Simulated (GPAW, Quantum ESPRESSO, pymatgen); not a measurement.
# How much do settings and programs move the PBE cell of Titanium?, part 2 of 2

A determination of Titanium (Acta Geologica Sinica 87 1275 2013; from the Crystallography Open Database) has the symmetry P6_3/mmc by its coordinates and, in the standard setting, a = 2.9500 Å, c = 4.6860 Å; the temperature isn't stated. Of 1 other database entry left by a screen for date, conditions and known doubts (one for each paper, copies merged, outliers from papers on other subjects dropped), 1 agrees within 0.3 % on the edges; its volume differs by -0.1 %. An edge of 2.9536 Å at 298 K is reported in arxiv:2402.07147. The database also has entries of this formula in Im-3m, Fm-3m and P6/mmm, which weren't examined. The calculations give a static lattice, without the thermal and zero-point expansion that the measured cell holds, so a cell somewhat smaller than measured can be the better one. Before PBE is judged against this, how far do numerical settings and the program move its result?

Plane-wave DFT relaxations.

So far. Step 5 (PBE, cutoff 408 eV): PBE, cutoff 408 eV: volume error -2.2 %, against -1.5 % for PBE; the edges move by 0.27 % at most.

**6. PBE, k-mesh 17×17×9**

Level of this step: DFT, PBE, plane waves, GBRV 1.5 ultrasoft potentials, scalar-relativistic, no spin, cell and ions relaxed at zero pressure, no thermal or zero-point expansion (Quantum ESPRESSO).

This run takes the base input with another k-mesh, to see whether the cell has converged in Brillouin-zone sampling.

The input, pw.in:

```
&control
  calculation = 'vc-relax'
  pseudo_dir = './'
  outdir = './tmp'
  disk_io = 'none'
  tstress = .true.
  tprnfor = .true.
  forc_conv_thr = 3.89e-04
  etot_conv_thr = 1.0e-4
  nstep = 60
/
&system
  ibrav = 0
  nat = 2
  ntyp = 1
  ecutwfc = 40
  ecutrho = 240
  occupations = 'smearing'
  smearing = 'fd'
  degauss = 0.00367
/
&electrons
  conv_thr = 1.0e-08
  mixing_beta = 0.4
  electron_maxstep = 120
/
&ions
/
&cell
  press_conv_thr = 0.15
/
ATOMIC_SPECIES
  Ti 47.867 ti_pbe_v1.4.uspp.F.UPF
CELL_PARAMETERS angstrom
  2.95000000 0.00000000 0.00000000
  -1.47500000 2.55477494 0.00000000
  0.00000000 0.00000000 4.68600000
ATOMIC_POSITIONS crystal
  Ti 0.33333333 0.66666667 0.25000000
  Ti 0.66666667 0.33333333 0.75000000
K_POINTS automatic
  17 17 9 0 0 0
```

Started as:

```sh
OMP_NUM_THREADS=1 mpirun -n 4 pw.x -nk 4 -in pw.in > pw.x.log
```

What it wrote:

```text
[banner, memory and clock lines left out]
Program PWSCF v.7.5 starts

          URL

     Message from routine setup:
     using ibrav=0 with symmetry is DISCOURAGED, use correct ibrav instead

     G-vector sticks info

     bravais-lattice index     =            0
     lattice parameter (alat)  =       5.5747  a.u.
     unit-cell volume          =     238.3272 (a.u.)^3
     number of atoms/cell      =            2
[...]
Computing stress (Cartesian axis) and pressure

     negative rho (up, down):  2.427E-03 0.000E+00
          total   stress  (Ry/bohr**3)                   (kbar)     P=       -0.09
[...]
0.00000000  -0.00000058   0.00000000            0.00       -0.09        0.00
   0.00000000   0.00000000  -0.00000074            0.00        0.00       -0.11

     Message from routine punch:
     Nothing written, as per user request (disk_io='none')

     [... timings left out ...]
[key lines of the parts left out:]
!    total energy              =    -238.50176514 Ry
the Fermi energy is    13.3869 ev
convergence has been achieved in  14 iterations
```

Elapsed: 76 s, on 4 MPI ranks of Arm Neoverse V1, shared host; peak memory 0.28 GiB.

Conventional cell: a = 2.9395 Å (-0.36 %), c = 4.6482 Å (-0.81 %); volume 17.392 Å³ an atom.

PBE, k-mesh 17×17×9: volume error -1.5 %, against -1.5 % for PBE; the edges move by 0.09 % at most.

**7. PBE (GPAW)**

PBE is run once more in GPAW, as an independent check.

An ASE script drives it: GPAW 26.7.0, plane waves to 700 eV, k-mesh 13×13×7, Fermi–Dirac 0.05 eV, symmetry fixed, BFGS on atoms and cell to 0.01 eV/Å.

Started as:

```sh
OMP_NUM_THREADS=1 mpirun -n 4 gpaw python run.py > run.log
```

What it wrote:

```text
Step     Time          Energy          fmax
BFGS:    0 --:--:--      -13.394058        0.259292
BFGS:    1 --:--:--      -13.395077        0.196928
BFGS:    2 --:--:--      -13.394972        0.012706
BFGS:    3 --:--:--      -13.395002        0.013505
BFGS:    4 --:--:--      -13.395105        0.008397
converged: True
cell: [  2.93524   2.93524   4.64831  90.       90.      120.     ]
pressure (GPa): -0.037
```

Conventional cell: a = 2.9352 Å (-0.50 %), c = 4.6483 Å (-0.80 %); volume 17.341 Å³ an atom.

PBE (GPAW): volume error -1.8 %, against -1.5 % for PBE; the edges move by 0.10 % at most.

**8. PBE (QE, PseudoDojo)**

Quantum ESPRESSO runs PBE again with another set of potentials, PseudoDojo 0.4.1 norm-conserving, and a cutoff of 1143 eV that wasn't tested.

Edit pw.in of step 6 so:

```diff
@@ -15,4 +15,4 @@
   ntyp = 1
-  ecutwfc = 40
-  ecutrho = 240
+  ecutwfc = 84
+  ecutrho = 336
   occupations = 'smearing'
@@ -32,3 +32,3 @@
 ATOMIC_SPECIES
-  Ti 47.867 ti_pbe_v1.4.uspp.F.UPF
+  Ti 47.867 Ti.upf
 CELL_PARAMETERS angstrom
@@ -41,2 +41,2 @@
 K_POINTS automatic
-  17 17 9 0 0 0
+  13 13 7 0 0 0
```

Started as:

```sh
OMP_NUM_THREADS=1 mpirun -n 4 pw.x -nk 4 -in pw.in > pw.x.log
```

What it wrote:

```text
[banner, memory and clock lines left out]
Program PWSCF v.7.5 starts

          URL

     Message from routine setup:
     using ibrav=0 with symmetry is DISCOURAGED, use correct ibrav instead

     G-vector sticks info

     bravais-lattice index     =            0
     lattice parameter (alat)  =       5.5747  a.u.
     unit-cell volume          =     238.3272 (a.u.)^3
     number of atoms/cell      =            2
[...]
Total force =     0.000000     Total SCF correction =     0.000000

     Computing stress (Cartesian axis) and pressure

          total   stress  (Ry/bohr**3)                   (kbar)     P=       -0.05
[...]
-0.00000000  -0.00000034  -0.00000000           -0.00       -0.05       -0.00
   0.00000000   0.00000000  -0.00000042            0.00        0.00       -0.06

     Message from routine punch:
     Nothing written, as per user request (disk_io='none')

     [... timings left out ...]
[key lines of the parts left out:]
!    total energy              =    -237.42156223 Ry
the Fermi energy is    13.3751 ev
convergence has been achieved in  13 iterations
```

It took 1.9 min on 4 MPI ranks; peak memory 0.29 GiB.

Conventional cell: a = 2.9396 Å (-0.35 %), c = 4.6545 Å (-0.67 %); volume 17.416 Å³ an atom.

PBE (QE, PseudoDojo): volume error -1.4 %, against -1.5 % for PBE; the edges move by 0.04 % at most.

**9. Side by side**

```csv
run,Δa (%),Δc (%),c/a,ΔV (%),wall time
PBE,-0.40,-0.71,1.5835,-1.5,37 s
"PBE, k-mesh 6×6×4",-0.79,+0.07,1.6021,-1.5,14 s
"PBE, cutoff 735 eV",-0.40,-0.71,1.5834,-1.5,58 s
"PBE, cutoff 408 eV",-0.67,-0.90,1.5848,-2.2,17 s
"PBE, k-mesh 17×17×9",-0.36,-0.81,1.5813,-1.5,76 s
PBE (GPAW),-0.50,-0.80,1.5836,-1.8,–
"PBE (QE, PseudoDojo)",-0.35,-0.67,1.5834,-1.4,1.9 min
```

The measured c/a is 1.5885. Quantum ESPRESSO times are on 4 MPI ranks of Arm Neoverse V1, shared host.

**10. What came out**

| Item | Value |
| --- | --- |
| measured volume | 17.658 Å³ an atom |
| PBE, base settings | 17.393 Å³ an atom (-1.5 %) |
| range over the runs of the table | -2.2 to -1.4 % |

Among the runs of the table, settings and programs move the PBE volume by 0.7 points at most (PBE, cutoff 408 eV) and single edges by 0.78 %, against a volume error of -1.5 % in the base run. A denser mesh and a higher cutoff move no edge by more than 0.10 %. Across programs and their potentials the volume differs by -0.3 points (PBE (GPAW)) and +0.1 points (PBE (QE, PseudoDojo)); their own cutoffs and meshes weren't tested, so this compares set-ups and not programs. Thermal and zero-point motion add to the measured volume, from a few tenths of a percent in stiff or open networks to a few percent in soft salts, soft metals and crystals of the lightest elements. A static lattice lacks it, so the fair target lies below the measured volume, by an amount that wasn't calculated. The series held 12 more runs that this account leaves out, of which 2 used unsound settings on purpose. Their results may lie outside the ranges given here.

[Logs are printed without paths, hosts, clocks, repeated set-up lines and the standing remarks that a program may print on its own settings, such as how far it seeks lower states.]

[Hosts, paths, dates, database ids (printed as entryN), source tags and the programs' standing remarks are cut or masked in the printed files.]

[Quantum ESPRESSO's closing line is left out.]
